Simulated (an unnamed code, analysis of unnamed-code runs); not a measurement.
## N_C in C (Fd-3m), charge +1

Aim: the structure, spin and electronic states of N_C in C (Fd-3m) with charge +1. The model is a cell of 250 host atoms with 1 C taken out and 1 N put in.

Method: plane-wave PAW DFT, LDA; relaxation and single points of a defect supercell at fixed charge in a uniform background, in the unnamed code.

### 1. The starting structure

The cell holds 250 atoms: 249 C and 1 N. Its edges and angles: a = 12.487 Å, b = 12.487 Å, c = 12.487 Å, α = 60.0°, β = 60.0°, γ = 60.0°. It derives from C (space group Fd-3m). Nearest the centre at fractional (0.450, 0.450, 0.450): N126 at 0.00 Å, C125 at 1.53 Å, C127 at 1.53 Å, C175 at 1.53 Å, C135 at 1.53 Å, C176 at 2.50 Å, C128 at 2.50 Å, C136 at 2.50 Å. The cell carries charge +1.

Known beforehand: the electronic dielectric constant, 5.87, and the static one, 5.87, from a response run on this crystal (DFPT, PBEsol) at that run's own cell.

The cell's shortest repeat is 12.5 Å.

### 2. Relaxation, LDA

Random displacements of about 0.05 Å break the site symmetry at the start, so that the relaxation can reach a distorted minimum if there is one. Forces are taken at the zone centre alone. The cell holds 1 electron fewer than the neutral one, with a uniform background that keeps it neutral on the whole.

File qp1.relax_smeared/input.yaml:

```yaml
crystal:
  lattice:
    - [0.0, 1.76586469, 1.76586469]
    - [1.76586469, 0.0, 1.76586469]
    - [1.76586469, 1.76586469, 0.0]
  atoms:
    - { symbol: C, position: [0.0, 0.0, 0.0] }
    - { symbol: C, position: [0.25, 0.25, 0.25] }
  supercell: [5, 5, 5]
  defects: [{ substitution: { at: 125, symbol: "N" } }]
total_charge: 1
basis:
  ecutwfc: 420
  xc_grid: 2
hamiltonian:
  xc: lda
kpoints:
  mp_grid: { grid: [1, 1, 1] }
scf:
  occupations: { method: fermi_dirac, width: 0.01 }
  max_iter: 80
output:
  forces: true
  charged_corrections: { epsilon: 5.87, static_epsilon: 5.87 }
relax:
  f_tol: 0.01
  max_steps: 80
  random_displacement: { amplitude: 0.05, seed: 7 }
checkpoint:
  write: "../qp1.relax_smeared.run"
  compress: false
  write_wavefunctions: true
  write_every: 100000
```

On the command line:

```console
> dft run input.yaml --threads 4 --pin off --max-ram 18841MiB --backend cpu --events-out ev --progress --plain --runs-dir out
```

Numbers of over 12 decimals in the logs are rounded to 6 here.

The log of the run:

```text
[... repeated set-up lines and file paths are left out, and long positions are rounded to six places ...]
Engine: dft, aarch64-unknown-linux-gnu
Pseudopotentials: kind: paw
Pseudopotential: C, paw, valence charge 4, recommended cutoff 420 eV (normal), C.paw
Pseudopotential: N, paw, valence charge 5, recommended cutoff 420 eV (normal), N.paw
Functional definition: SPW92
  exchange = slater_x
  correlation = pw_c
Crystal: 250 atoms, lattice volume = 1376.614 Å³
Basis set: ecut = 420 eV, 26813 PW (Γ), exchange–correlation on 180×180×180 points (8 copies of the dense FFT grid, shifted against one another)
Bands: 750, of which v1, the nominal top of the filled ones, is band 500 counted from 1 (499 counted from 0)
Symmetry: 1 space group operations
k-points: 1
Non-local potential: C, projectors of the file, l = 0: 2, l = 1: 2, l = 2: 1
Non-local potential: N, projectors of the file, l = 0: 2, l = 1: 2, l = 2: 1
PAW form: soft (Blöchl's): semilocal exchange-correlation on the pseudo side does not see the compensation charge
PAW frozen core: C, regenerated for the run's functional, and the local potential with it (the file was generated under x = pbe(κ = 0.804, μ = 0.219515), c = pbe(β = 0.066725))
PAW frozen core: N, regenerated for the run's functional, and the local potential with it (the file was generated under x = pbe(κ = 0.804, μ = 0.219515), c = pbe(β = 0.066725))
PAW one-centre angular grid: C, 110 points (default); XC on 64 Gauss nodes
PAW one-centre angular grid: N, 110 points (default); XC on 64 Gauss nodes
Initial density: superposition of atomic densities (neutral atoms scaled as one to the charged cell's electrons: chi_scale 0, normalization atom), corrected by the library's trained network
Initial wavefunctions: pseudopotential atomic-orbital guess
Functional: x = slater, c = lda
SCF iter   1: F=—  HF=-60873.088011 eV  |F-HF|=—  |Δ(HF+E_count)|=         —  Δρ=7.76e-3  dr2=5.05e-1  ethr=1.77e-3  ⟨swp⟩=5.0  Hψ=3073  notcnv=0  defer=136
preconditioner: auto → Resta (q_TF=auto, 2.587 Å⁻¹)  ε∞=4.4  [insulator: Δε(μ)=3.443 eV  Ē_g=17.186 eV  σ=0.010 eV  W_gap=1.00  n_scr=410 (ndim 8)  ℏωp=31.6 eV  f_vac=0.000  D(μ)=0.00/eV (n_scr^D=0)  ε∞_Penn≈4.4]
SCF iter   2: F=—  HF=-60872.973118 eV  |F-HF|=—  |Δ(HF+E_count)|=   1.15e-1  Δρ=4.14e-3  dr2=1.11e-1  ethr=5.05e-5  ⟨swp⟩=2.0  Hψ=1369  notcnv=0  defer=244
SCF iter   3: F=—  HF=-60872.939682 eV  |F-HF|=—  |Δ(HF+E_count)|=   3.34e-2  Δρ=8.57e-4  dr2=6.73e-3  ethr=1.11e-5  ⟨swp⟩=2.0  Hψ=1012  notcnv=0  defer=244
SCF iter   4: F=—  HF=-60872.938185 eV  |F-HF|=—  |Δ(HF+E_count)|=   1.50e-3  Δρ=1.99e-4  dr2=4.36e-4  ethr=6.73e-7  ⟨swp⟩=2.0  Hψ=1011  notcnv=0  defer=244
SCF iter   5: F=—  HF=-60872.940497 eV  |F-HF|=—  |Δ(HF+E_count)|=   2.31e-3  Δρ=5.42e-5  dr2=2.20e-5  ethr=4.36e-8  ⟨swp⟩=2.0  Hψ=1223  notcnv=0  defer=244
SCF iter   6: F=-60872.940494 eV  HF=-60872.940495 eV  |F-HF|=4.88e-7  |Δ(HF+E_count)|=   2.09e-6  Δρ=1.21e-5  dr2=1.21e-6  ethr=2.50e-10  ⟨swp⟩=4.0  Hψ=2253  notcnv=0
SCF 1 converged in 6 iterations: F = -60872.940494 eV  dr2 = 1.21e-6
  greatest PAW one-centre occupation: 0.773 electrons in one spin orbital (limit 2), on the N atom at site 125 (counted from 0), in its partial waves of l = 0
relax step   1: F+E_penalty+E_count = -60872.94049423 eV  Δ(F+E_penalty+E_count) = +0.000e0 eV  max|allowed force component| = 3.774e0 eV/Å  Δτ_max = 0.0000 Å  (6 SCF iters, dr2 threshold 2.50e-6 eV, accepted)
[... the SCF cycles and remarks between the steps are left out from here to the last step ...]
relax step   2: F+E_penalty+E_count = -60885.23193918 eV  Δ(F+E_penalty+E_count) = -1.229e1 eV  max|allowed force component| = 1.816e0 eV/Å  Δτ_max = 0.0605 Å  (5 SCF iters, dr2 threshold 1.00e-4 eV, accepted)
relax step   3: F+E_penalty+E_count = -60887.95009595 eV  Δ(F+E_penalty+E_count) = -2.718e0 eV  max|allowed force component| = 4.390e-2 eV/Å  Δτ_max = 0.0420 Å  (5 SCF iters, dr2 threshold 1.00e-4 eV, accepted)
relax step   4: F+E_penalty+E_count = -60887.95009967 eV  Δ(F+E_penalty+E_count) = -3.727e-6 eV  max|allowed force component| = 4.387e-2 eV/Å  Δτ_max = 0.0000 Å  (4 SCF iters, accepted)
relax step   5: F+E_penalty+E_count = -60887.95164688 eV  Δ(F+E_penalty+E_count) = -1.547e-3 eV  max|allowed force component| = 1.674e-3 eV/Å  Δτ_max = 0.0015 Å  (5 SCF iters, dr2 threshold 1.20e-7 eV, accepted)
iter 1 solved again at ethr=1.77e-12 eV; its pass at ethr=3.10e-3 eV (dr2=1.77e-8 eV) is discarded
SCF iter   1: F=—  HF=-60887.951647 eV  |F-HF|=—  |Δ(HF+E_count)|=         —  Δρ=1.32e-6  dr2=1.76e-8  ethr=1.77e-12  ⟨swp⟩=2.0  Hψ=2553  notcnv=0  defer=244
SCF iter   2: F=-60887.951647 eV  HF=-60887.951647 eV  |F-HF|=5.53e-10  |Δ(HF+E_count)|=   3.42e-9  Δρ=5.15e-7  dr2=2.30e-9  ethr=1.76e-12  ⟨swp⟩=3.0  Hψ=1736  notcnv=0
SCF 6 converged in 2 iterations: F = -60887.951647 eV  dr2 = 2.30e-9
relax step   6: F+E_penalty+E_count = -60887.95164688 eV  Δ(F+E_penalty+E_count) = -7.298e-9 eV  max|allowed force component| = 1.672e-3 eV/Å  Δτ_max = 0.0000 Å  (2 SCF iters, accepted)
NSCF: frozen V_eff on 1 k-points
the band table was solved once a step of the walk had ended and its energy, with any forces and stress, was formed, with the checks that follow a solve (3281 applications of the Hamiltonian). They found nothing against the state; [...]
SCF converged after 2 iterations
Free energy (F): -60887.951647 eV
Harris-Foulkes:  -60887.951647 eV  (|F-HF|=5.53e-10)
Internal energy: -60887.951647 eV  (E = F + TS)
E sigma→0 (E₀):  -60887.951647 eV
Fermi energy:    15.438529 eV
--- Per-component energies (eV) ---
  E_band       = 4502.273957
  E_kinetic    = 23343.629072
  E_local      = -15374.150688  (includes V_loc(G=0)·N_el)
  E_nonlocal   = 6981.557376
  E_hartree    = 3300.366174
  E_xc         = -12146.649279
  E_vxc        = -15124.400527  (∫ρ·V_xc dr)
  E_paw        = -22991.414744  (= ΣΔE_a)
  E_vpaw       = -1925.095730  (= ΣTr[D̂ρ^β])
  E_aug_tail   = 0.002228  (compensation charges beyond the density's cutoff)
  E_ewald      = -44017.017124
  E_core_change = 15.725338  (= ΣΔE_core)
  E_smearing   = -0.000000  (= −TS)
  E_closure    = -0.000000  (closes the sum)
  E_deformation_potential = 22.204275  (in the stress; not in F)
  Σ components = -60887.951647   (vs F -60887.951647, Δ=0.00e0)
--- Forces (eV/Å), atoms counted from 1 ---
  atom   1  C      0.00047979    -0.00011065    -0.00026136
  atom   2  C     -0.00075449     0.00039508    -0.00044516
  [... 75 atoms left out ...]
  atom  78  C      0.00084362    -0.00002082    -0.00000495
  [... 39 atoms left out ...]
  atom 118  C      0.00055455     0.00082192    -0.00110138
  [... 6 atoms left out ...]
  atom 125  C      0.00031986     0.00093421    -0.00046360
  atom 126  N     -0.00038643     0.00009235     0.00082643
  atom 127  C     -0.00095477    -0.00046750     0.00167150
  atom 128  C      0.00014467     0.00020319     0.00032527
  [... 6 atoms left out ...]
  atom 135  C      0.00041582     0.00075646    -0.00025371
  atom 136  C      0.00062875     0.00029082    -0.00034852
  [... 38 atoms left out ...]
  atom 175  C      0.00112281    -0.00107356    -0.00119443
  atom 176  C     -0.00063266     0.00053415     0.00009909
  [... 74 atoms left out ...]
  max |Σ_I F_I| component: 8.19e-6 eV/Å
--- Charged-cell corrections in eV (Makov–Payne, q = +1.000 e, ε = 5.870) ---
  F (periodic)     = -60887.951647  (uncorrected; the corrections below are reported, never added to it)
  E_corr1          = +0.318458  (monopole, q²α_M/2εL)
  F Makov-Payne    = -60887.633189  (F + E_corr1; no measured alignment; for a localised charge, not one spread in a band: unchecked)
  no potential alignment in this run, which stands beside a crystal: run the host's input off dft write-host-input, and read the two finished runs by dft place-levels (neither reads a slab, a wire or a sheet, whose cell leaves a vacuum)
--- Band table (eV) ---
  k-point 0: bands = ["-8.8687", "-7.8984", "-7.0412", "-7.0412", [... 742 left out ...] "24.5720", "24.5774", "24.5775", "24.5775"]
--- Relaxed structure (6 steps of the walk, 6 accepted, 0 SCFs on fresh bases) ---
  F+E_penalty+E_count = -60887.95164688 eV   max|allowed force component| = 1.672e-3 eV/Å
  atoms:
    - { symbol: C, position: [8.675818881791429e-5, 4.411183963797388e-5, 0.000183] }
    - { symbol: C, position: [0.050079, 0.050039, 0.050177] }
    [... 75 atoms left out ...]
    - { symbol: C, position: [0.249913, 0.450423, 0.649617] }
    [... 39 atoms left out ...]
    - { symbol: C, position: [0.450467, 0.249875, 0.649614] }
    [... 6 atoms left out ...]
    - { symbol: C, position: [0.399780, 0.399741, 0.399877] }
    - { symbol: N, position: [0.450089, 0.450049, 0.450191] }
    - { symbol: C, position: [0.399777, 0.399737, 0.601126] }
    - { symbol: C, position: [0.450465, 0.450423, 0.649617] }
    [... 6 atoms left out ...]
    - { symbol: C, position: [0.399781, 0.600980, 0.399877] }
    - { symbol: C, position: [0.450467, 0.649475, 0.450561] }
    [... 38 atoms left out ...]
    - { symbol: C, position: [0.601029, 0.399737, 0.399876] }
    - { symbol: C, position: [0.649518, 0.450424, 0.450564] }
    [... 74 atoms left out ...]
```

Elapsed: 2.3 min, on 4 threads of Arm Neoverse V2, shared host; peak memory 3.2 GiB.

Step by step:

```csv
step,energy less that of the first step (eV),largest force component (eV/Å)
1,0.0000,3.7743
2,-12.2914,1.8155
3,-15.0096,0.0439
4,-15.0096,0.0439
5,-15.0112,0.0017
6,-15.0112,0.0017
```

The largest force component ends at 0.0017 eV/Å, within the tolerance of 0.01 eV/Å. The energy fell by 15.01 eV, counted from the randomly displaced start.

Neighbours of N126 at the end:

```
atom  distance (Å)
C125         1.539
C135         1.539
C127         1.539
C175         1.539
 C76         2.495
C116         2.495
C118         2.495
C134         2.495
C136         2.495
 C86         2.495
C128         2.495
C124         2.495
 C78         2.495
C166         2.495
C176         2.495
C174         2.495
```

[end of part 1 of 2]

[Logs are printed without paths, hosts, clocks, repeated set-up lines and the standing remarks that a program may print on its own settings, such as how far it seeks lower states.]

[Hosts, paths, dates, database ids (printed as entryN), source tags and the programs' standing remarks are cut or masked in the printed files.]

[A defect's name tells the site on which it was built; relaxed atoms can leave that site.]

[For some hosts the program warned that the k-mesh of the response run may be too coarse for force constants and the static dielectric constant; such warnings are not shown here.]
